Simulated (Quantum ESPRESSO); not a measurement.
# NdN: parallel and opposed starts, part 2 of 2

Does NdN prefer parallel or opposed moments, or none?

Quantum ESPRESSO 7.5; PBE with U = 7.5 eV on Nd f (atomic projectors); plane waves with SSSP 1.3 efficiency PBE potentials, no spin-orbit coupling.

So far, absolute magnetization (μB): step 2 (start 1: ferro +) 3.23.

## (3) Start 2: antiferro q=(0,0,1/2) +−

The cell is doubled to 4 atoms to hold this order. The wavevector q is in fractions of the reciprocal vectors of the crystal's primitive cell, as the cells of these inputs are built from it; moments change sign between cells as cos(2π q·R).

The input, pw.in:

```
&CONTROL
  calculation = 'scf'
  prefix = 'pwscf'
  outdir = './tmp'
  pseudo_dir = './pseudo'
  disk_io = 'nowf'
  tprnfor = .true.
  tstress = .true.
/
&SYSTEM
  ibrav = 0
  nat = 4
  ntyp = 3
  ecutwfc = 60
  ecutrho = 480
  nbnd = 27
  occupations = 'smearing'
  smearing = 'mp'
  degauss = 0.00999582
  nspin = 2
  starting_magnetization(1) = 0.2143
  starting_magnetization(2) = -0.2143
  starting_magnetization(3) = 0
/
&ELECTRONS
  conv_thr = 8d-09
  electron_maxstep = 150
  mixing_beta = 0.3
/
ATOMIC_SPECIES
Nd1   144.2420 Nd.paw.z_14.atompaw.wentzcovitch.v1.2.upf
Nd2   144.2420 Nd.paw.z_14.atompaw.wentzcovitch.v1.2.upf
N      14.0070 N.pbe-n-radius_5.UPF
CELL_PARAMETERS bohr
   0.0000000000    4.8490372358    4.8490372358
   4.8490372358    0.0000000000    4.8490372358
   9.6980744716    9.6980744716    0.0000000000
ATOMIC_POSITIONS crystal
Nd1     0.5000000000    0.5000000000    0.2500000000
Nd2     0.5000000000    0.5000000000    0.7500000000
N       0.0000000000    0.0000000000    0.0000000000
N       0.0000000000    0.0000000000    0.5000000000
K_POINTS automatic
8 8 4 0 0 0
HUBBARD {atomic}
U Nd1-4f 7.5000
U Nd2-4f 7.5000
```

Command:

```console
> OMP_NUM_THREADS=1 mpirun -n 2 pw.x -nk 2 -in pw.in > pw.out
```

The program printed:

```text
[banner, memory and clock lines left out]
Program PWSCF v.7.5 starts

     file Nd.paw.z_14.atompaw.wentzcovitch.v1.2.upf: wavefunction(s)  6S 0P 5D 0D 0F renormalized
     file Nd.paw.z_14.atompaw.wentzcovitch.v1.2.upf: wavefunction(s)  6S 0P 5D 0D 0F renormalized
     Message from routine setup:
     using ibrav=0 with symmetry is DISCOURAGED, use correct ibrav instead

     bravais-lattice index     =            0
     lattice parameter (alat)  =       6.8576  a.u.
     unit-cell volume          =     456.0648 (a.u.)^3
     number of atoms/cell      =            4
     number of atomic types    =            3
     number of electrons       =        38.00
     number of Kohn-Sham states=           27
     kinetic-energy cutoff     =      60.0000  Ry
     charge density cutoff     =     480.0000  Ry
     scf convergence threshold =      8.0E-09
     mixing beta               =       0.3000
     number of iterations used =            8  plain     mixing
     Exchange-correlation= PBE
                           (   1   4   3   4   0   0   0)
     Hubbard projectors: atomic
     Hubbard parameters of DFT+U (Dudarev formulation) in eV:
     U(Nd1-4f) =  7.5000
     U(Nd2-4f) =  7.5000

     Internal variables: lda_plus_u =T, lda_plus_u_kind = 0

     Internal variables: orbital_resolved =F, hub_pot_fix =F, apply_U = F

     celldm(1)=   6.857574  celldm(2)=   0.000000  celldm(3)=   0.000000
     celldm(4)=   0.000000  celldm(5)=   0.000000  celldm(6)=   0.000000

     crystal axes: (cart. coord. in units of alat)
               a(1) = (   0.000000   0.707107   0.707107 )
               a(2) = (   0.707107   0.000000   0.707107 )
               a(3) = (   1.414214   1.414214   0.000000 )

     reciprocal axes: (cart. coord. in units 2 pi/alat)
               b(1) = ( -0.707107  0.707107  0.707107 )
               b(2) = (  0.707107 -0.707107  0.707107 )
               b(3) = (  0.353553  0.353553 -0.353553 )

     PseudoPot. # 1 for Nd read from file:
     Nd.paw.z_14.atompaw.wentzcovitch.v1.2.upf
     Pseudo is Projector augmented-wave + core cor, Zval = 14.0

     PseudoPot. # 2 for Nd read from file:
     Nd.paw.z_14.atompaw.wentzcovitch.v1.2.upf
     Pseudo is Projector augmented-wave + core cor, Zval = 14.0

     PseudoPot. # 3 for N  read from file:
     N.pbe-n-radius_5.UPF
     Pseudo is Ultrasoft + core correction, Zval =  5.0

     atomic species   valence    mass     pseudopotential
     Nd1              14.00   144.24200     Nd( 1.00)
     Nd2              14.00   144.24200     Nd( 1.00)
     N                 5.00    14.00700     N ( 1.00)

     Starting magnetic structure
     atomic species   magnetization
     Nd1             0.214
     Nd2            -0.214
     N               0.000

     12 Sym. Ops., with inversion, found ( 6 have fractional translation)

   Cartesian axes

     site n.     atom                  positions (alat units)
         1        Nd1    tau(   1) = (   0.7071068   0.7071068   0.7071068  )
         2        Nd2    tau(   2) = (   1.4142136   1.4142136   0.7071068  )
         3        N      tau(   3) = (   0.0000000   0.0000000   0.0000000  )
         4        N      tau(   4) = (   0.7071068   0.7071068   0.0000000  )

     number of k points=    35  Methfessel-Paxton smearing, width (Ry)=  0.0100
                       cart. coord. in units 2pi/alat
        k(    1) = (   0.0000000   0.0000000   0.0000000), wk =   0.0039062
        k(    2) = (   0.0883883   0.0883883  -0.0883883), wk =   0.0078125
        k(    3) = (  -0.1767767  -0.1767767   0.1767767), wk =   0.0039062
        k(    4) = (   0.0883883  -0.0883883   0.0883883), wk =   0.0234375
        k(    5) = (   0.1767767   0.0000000   0.0000000), wk =   0.0234375
        [... 30 further k-points ...]

     Dense  grid:    81073 G-vectors     FFT dimensions: (  48,  48,  96)

     Smooth grid:    28621 G-vectors     FFT dimensions: (  36,  36,  72)

     Generating pointlists ...
     new r_m :   0.2917 (alat units)  2.0002 (a.u.) for type    1
     new r_m :   0.2917 (alat units)  2.0002 (a.u.) for type    2
     new r_m :   0.2917 (alat units)  2.0002 (a.u.) for type    3

     Initial potential from superposition of free atoms

     starting charge      37.9876, renormalised to      38.0000

     STARTING HUBBARD OCCUPATIONS:

     =================== HUBBARD OCCUPATIONS ===================
     ------------------------ ATOM    1 ------------------------
     Tr[ns(  1)] (up, down, total) =   3.00000  0.00000  3.00000
     Atomic magnetic moment for atom   1 =   3.00000
     [... lines left out ...]
     ------------------------ ATOM    2 ------------------------
     Tr[ns(  2)] (up, down, total) =   0.00000  3.00000  3.00000
     Atomic magnetic moment for atom   2 =  -3.00000
     [... lines left out ...]
     Number of occupied Hubbard levels =    6.0000

     Atomic wfc used for Hubbard projectors are NOT orthogonalized

     Starting wfcs are   72 randomized atomic wfcs
     Checking if some PAW data can be deallocated...

     Self-consistent Calculation

     iteration #  1     ecut=    60.00 Ry     beta= 0.30
     Davidson diagonalization with overlap
     ethr =  1.00E-02,  avg # of iterations =  1.7

     =================== HUBBARD OCCUPATIONS ===================
     ------------------------ ATOM    1 ------------------------
     Tr[ns(  1)] (up, down, total) =   3.09053  0.05577  3.14630
     Atomic magnetic moment for atom   1 =   3.03476
     [... lines left out ...]
     ------------------------ ATOM    2 ------------------------
     Tr[ns(  2)] (up, down, total) =   0.05596  1.88323  1.93919
     Atomic magnetic moment for atom   2 =  -1.82727
     [... lines left out ...]
     Number of occupied Hubbard levels =    5.0855

     total energy              =   -1113.52027660 Ry
     estimated scf accuracy    <       2.78258448 Ry

     total magnetization       =     1.22 Bohr mag/cell
     absolute magnetization    =     5.23 Bohr mag/cell

     iteration #  2     ecut=    60.00 Ry     beta= 0.30
     Davidson diagonalization with overlap
     ethr =  7.32E-03,  avg # of iterations =  4.8

     total energy              =   -1110.17117356 Ry
     estimated scf accuracy    <      73.58235811 Ry

     total magnetization       =    -1.42 Bohr mag/cell
     absolute magnetization    =     2.40 Bohr mag/cell

     [... further iterations left out ...]

     iteration #128     ecut=    60.00 Ry     beta= 0.30
     Davidson diagonalization with overlap
     ethr =  1.86E-10,  avg # of iterations =  9.7

     total energy              =   -1115.41807414 Ry
     estimated scf accuracy    <       0.00000009 Ry

     total magnetization       =     0.01 Bohr mag/cell
     absolute magnetization    =     6.19 Bohr mag/cell

     iteration #129     ecut=    60.00 Ry     beta= 0.30
     Davidson diagonalization with overlap
     ethr =  1.86E-10,  avg # of iterations =  5.5

     Magnetic moment per site  (integrated on atomic sphere of radius R)
     atom   1 (R=0.292)  charge= 10.2546  magn=  2.9290
     atom   2 (R=0.292)  charge= 10.2543  magn= -2.9298
     atom   3 (R=0.292)  charge=  5.4229  magn=  0.0061
     atom   4 (R=0.292)  charge=  5.4229  magn=  0.0061

     End of self-consistent calculation

     =================== HUBBARD OCCUPATIONS ===================
     ------------------------ ATOM    1 ------------------------
     Tr[ns(  1)] (up, down, total) =   3.04126  0.05579  3.09706
     Atomic magnetic moment for atom   1 =   2.98547
     [... lines left out ...]
     ------------------------ ATOM    2 ------------------------
     Tr[ns(  2)] (up, down, total) =   0.05645  3.03869  3.09513
     Atomic magnetic moment for atom   2 =  -2.98224
     [... lines left out ...]
     Number of occupied Hubbard levels =    6.1922

     [... lines left out ...]
     the Fermi energy is    13.0959 ev

!    total energy              =   -1115.41807757 Ry
     estimated scf accuracy    <          3.6E-09 Ry
     smearing contrib. (-TS)   =       0.00006234 Ry
     internal energy E=F+TS    =   -1115.41813991 Ry

     The total energy is F=E-TS. E is the sum of the following terms:
     one-electron contribution =     -20.44111354 Ry
     hartree contribution      =      44.01603501 Ry
     xc contribution           =     -39.15871668 Ry
     ewald contribution        =    -240.42239017 Ry
     Hubbard energy            =       0.05734258 Ry
     one-center paw contrib.   =    -859.46929710 Ry

     total magnetization       =     0.01 Bohr mag/cell
     absolute magnetization    =     6.19 Bohr mag/cell

     convergence has been achieved in 129 iterations

     Forces acting on atoms (cartesian axes, Ry/au):

     atom    1 type  1   force =     0.00000000    0.00000000    0.00000000
     atom    2 type  2   force =     0.00000000    0.00000000    0.00000000
     atom    3 type  3   force =    -0.00005836   -0.00005836    0.00005836
     atom    4 type  3   force =     0.00005836    0.00005836   -0.00005836

     Total force =     0.000143     Total SCF correction =     0.000016
     SCF correction compared to forces is large: reduce conv_thr to get better values

     Computing stress (Cartesian axis) and pressure

          total   stress  (Ry/bohr**3)                   (kbar)     P=       39.38
   0.00026769   0.00001102  -0.00001102           39.38        1.62       -1.62
   0.00001102   0.00026769  -0.00001102            1.62       39.38       -1.62
  -0.00001102  -0.00001102   0.00026769           -1.62       -1.62       39.38
```

Elapsed: 29 min, on 2 MPI ranks of Arm Neoverse V1, shared host; peak memory 1.1 GiB; 58 min of CPU time.

Spin moment in the atom's sphere by atom:

| atom | spin moment in the atom's sphere (μB) |
| --- | --- |
| Nd1 | 2.93 |
| Nd2 | -2.93 |
| N3 | 0.01 |
| N4 | 0.01 |

This step gave:

```
smearing term TS       : -8.48e-4 eV
pressure               : 3.938 GPa
magnetization          : 0.013 μB
absolute magnetization : 6.185 μB
final state            : antiferromagnetic
```

## (4) Start 3: antiferro q=(0,1/2,1/2) +−

This order needs a doubled cell of 4 atoms.

pw.in: that of step 3 with these lines changed.

```diff
@@ -35,11 +35,11 @@
    0.0000000000    4.8490372358    4.8490372358
-   4.8490372358    0.0000000000    4.8490372358
-   9.6980744716    9.6980744716    0.0000000000
+   9.6980744716    0.0000000000    9.6980744716
+   9.6980744716    4.8490372358    4.8490372358
 ATOMIC_POSITIONS crystal
-Nd1     0.5000000000    0.5000000000    0.2500000000
-Nd2     0.5000000000    0.5000000000    0.7500000000
+Nd1     0.5000000000    0.0000000000    0.5000000000
+Nd2     0.5000000000    0.5000000000    0.5000000000
 N       0.0000000000    0.0000000000    0.0000000000
-N       0.0000000000    0.0000000000    0.5000000000
+N       0.0000000000    0.5000000000    0.0000000000
 K_POINTS automatic
-8 8 4 0 0 0
+8 4 8 0 0 0
 HUBBARD {atomic}
```

The program printed:

```text
     [... lines left out ...]
Program PWSCF v.7.5 starts
     [... lines left out ...]
     number of atoms/cell      =            4
     [... lines left out ...]
     number of electrons       =        38.00
     number of Kohn-Sham states=           27
     kinetic-energy cutoff     =      60.0000  Ry
     charge density cutoff     =     480.0000  Ry
     scf convergence threshold =      8.0E-09
     [... lines left out ...]
     16 Sym. Ops., with inversion, found
     [... lines left out ...]
     number of k points=    39  Methfessel-Paxton smearing, width (Ry)=  0.0100
     [... lines left out ...]
     iteration # 49     ecut=    60.00 Ry     beta= 0.30
     [... lines left out ...]
     Magnetic moment per site  (integrated on atomic sphere of radius R)
     atom   1 (R=0.292)  charge= 10.2533  magn=  2.9210
     atom   2 (R=0.292)  charge= 10.3250  magn= -3.0819
     atom   3 (R=0.292)  charge=  5.4038  magn=  0.1802
     atom   4 (R=0.292)  charge=  5.4205  magn=  0.0282
     [... lines left out ...]
     Tr[ns(  1)] (up, down, total) =   3.06059  0.05424  3.11483
     [... lines left out ...]
     Tr[ns(  2)] (up, down, total) =   0.05054  3.27687  3.32742
     [... lines left out ...]
     the Fermi energy is    13.0741 ev
!    total energy              =   -1115.22136600 Ry
     estimated scf accuracy    <          1.8E-09 Ry
     smearing contrib. (-TS)   =      -0.00032016 Ry
     [... lines left out ...]
     total magnetization       =     0.02 Bohr mag/cell
     absolute magnetization    =     6.53 Bohr mag/cell
     convergence has been achieved in  49 iterations
     [... lines left out ...]
     Total force =     0.000000     Total SCF correction =     0.000000
     [... lines left out ...]
          total   stress  (Ry/bohr**3)                   (kbar)     P=       36.62
     [... lines left out ...]
```

Wall time 15 min (2 MPI ranks); peak memory 1.2 GiB.

Spin moment in the atom's sphere by atom:

| atom | spin moment in the atom's sphere (μB) |
| --- | --- |
| Nd1 | 2.92 |
| Nd2 | -3.08 |
| N3 | 0.18 |
| N4 | 0.03 |

Read from the output:

```
smearing term TS       : 0.004356 eV
pressure               : 3.662 GPa
magnetization          : 0.022 μB
absolute magnetization : 6.526 μB
final state            : antiferromagnetic
```

## (5) Run 4 (no spin polarisation)

The input, pw.in:

```
&CONTROL
  calculation = 'scf'
  prefix = 'pwscf'
  outdir = './tmp'
  pseudo_dir = './pseudo'
  disk_io = 'nowf'
  tprnfor = .true.
  tstress = .true.
/
&SYSTEM
  ibrav = 0
  nat = 2
  ntyp = 2
  ecutwfc = 60
  ecutrho = 480
  nbnd = 16
  occupations = 'smearing'
  smearing = 'mp'
  degauss = 0.00999582
/
&ELECTRONS
  conv_thr = 4d-09
  electron_maxstep = 150
  mixing_beta = 0.3
/
ATOMIC_SPECIES
Nd    144.2420 Nd.paw.z_14.atompaw.wentzcovitch.v1.2.upf
N      14.0070 N.pbe-n-radius_5.UPF
CELL_PARAMETERS bohr
   0.0000000000    4.8490372358    4.8490372358
   4.8490372358    0.0000000000    4.8490372358
   4.8490372358    4.8490372358    0.0000000000
ATOMIC_POSITIONS crystal
Nd      0.5000000000    0.5000000000    0.5000000000
N       0.0000000000    0.0000000000    0.0000000000
K_POINTS automatic
8 8 8 0 0 0
HUBBARD {atomic}
U Nd-4f 7.5000
```

The program printed:

```text
     [... lines left out ...]
Program PWSCF v.7.5 starts
     [... lines left out ...]
     number of atoms/cell      =            2
     [... lines left out ...]
     number of electrons       =        19.00
     number of Kohn-Sham states=           16
     kinetic-energy cutoff     =      60.0000  Ry
     charge density cutoff     =     480.0000  Ry
     scf convergence threshold =      4.0E-09
     [... lines left out ...]
     48 Sym. Ops., with inversion, found
     [... lines left out ...]
     number of k points=    29  Methfessel-Paxton smearing, width (Ry)=  0.0100
     [... lines left out ...]
     iteration # 31     ecut=    60.00 Ry     beta= 0.30
     [... lines left out ...]
     Tr[ns(  1)] =   3.23052
     [... lines left out ...]
     the Fermi energy is    13.5710 ev
!    total energy              =    -557.17071022 Ry
     estimated scf accuracy    <          3.3E-10 Ry
     smearing contrib. (-TS)   =      -0.00163999 Ry
     [... lines left out ...]
     convergence has been achieved in  31 iterations
     [... lines left out ...]
     Total force =     0.000000     Total SCF correction =     0.000000
     [... lines left out ...]
          total   stress  (Ry/bohr**3)                   (kbar)     P=      -57.36
     [... lines left out ...]
```

Wall time 62 s (2 MPI ranks); peak memory 0.53 GiB; 2.1 min of CPU time.

Numbers from this step:

| Quantity | Value |
| --- | --- |
| smearing term TS | 0.02231 eV |
| pressure | -5.736 GPa |
| final state | non-magnetic (no spin polarisation) |

## (6) Ranking

An order is kept where moments of 0.15 μB or more survive with the typed signs; meshes match where a doubled cell samples the same k points as the first cell.

Orders:

| start | final state | typed order kept | energy over the lowest (meV a seeded atom) | largest site moment (μB) | net moment (μB a cell of the first run) | mesh matched | CPU time (s) |
| --- | --- | --- | --- | --- | --- | --- | --- |
| ferro + | ferromagnetic | yes | 0 | 2.939 | 2.998 | yes | 135.1 |
| antiferro q=(0,0,1/2) +- | antiferromagnetic | yes | 63.32 | 2.93 | 0.006418 | yes | 3466 |
| antiferro q=(0,1/2,1/2) +- | antiferromagnetic | yes | 1402 | 3.082 | 0.01108 | yes | 1776 |
| no spin polarisation | non-magnetic | - | 7388 | 0 | 0 | yes | 124.7 |

## (7) Fillings of the first corrected shells

| start | type | spin | occupation numbers |
| --- | --- | --- | --- |
| ferro + | Nd | up | 0.001 0.017 0.017 0.017 0.999 0.999 0.999 |
| ferro + | Nd | down | 0.001 0.005 0.005 0.005 0.014 0.014 0.014 |
| antiferro q=(0,0,1/2) +- | Nd1 | up | 0.006 0.009 0.015 0.015 0.999 0.999 0.999 |
| antiferro q=(0,0,1/2) +- | Nd1 | down | 0.001 0.005 0.005 0.005 0.013 0.014 0.014 |
| antiferro q=(0,0,1/2) +- | Nd2 | up | 0.001 0.005 0.005 0.005 0.014 0.014 0.014 |
| antiferro q=(0,0,1/2) +- | Nd2 | down | 0.001 0.013 0.013 0.016 0.998 0.998 0.999 |
| antiferro q=(0,1/2,1/2) +- | Nd1 | up | 0.006 0.018 0.020 0.020 0.998 0.999 0.999 |
| antiferro q=(0,1/2,1/2) +- | Nd1 | down | 0.001 0.005 0.005 0.006 0.012 0.012 0.014 |
| antiferro q=(0,1/2,1/2) +- | Nd2 | up | 0.001 0.004 0.005 0.005 0.012 0.012 0.012 |
| antiferro q=(0,1/2,1/2) +- | Nd2 | down | 0.005 0.005 0.016 0.630 0.630 0.995 0.996 |

## (8) Results

| Quantity | Value |
| --- | --- |
| moments, largest by run | 2.94, 2.93, 3.08, 0 μB |
| spread of the energies of the runs with moments | 1402 meV a seeded atom |

**Reading.** Under a U these runs seem to end in unlike orbital states: the fillings of their corrected shells differ, or their energies lie too far apart for exchange alone. The differences are then no exchange energies, and the ranking says little of the magnetic order. Seeding all runs from one set of occupation matrices is the usual remedy. Open 4f shells have many stationary orbital fillings, so the state need not be the lowest, and spin-only moments miss the orbital part. The smearing is not Fermi–Dirac, so its width is no temperature.

[Logs and program files are shortened in this print: banners, set-up blocks, solver, clock and traceback lines can be left out without a mark of their own.]

[Logs are printed without paths, hosts, clocks, repeated set-up lines and the standing remarks that a program may print on its own settings, such as how far it seeks lower states.]

[Hosts, paths, dates, database ids (printed as entryN), source tags and the programs' standing remarks are cut or masked in the printed files.]

[Where a cell is said to come from a database of computed structures, the database is the Materials Project.]
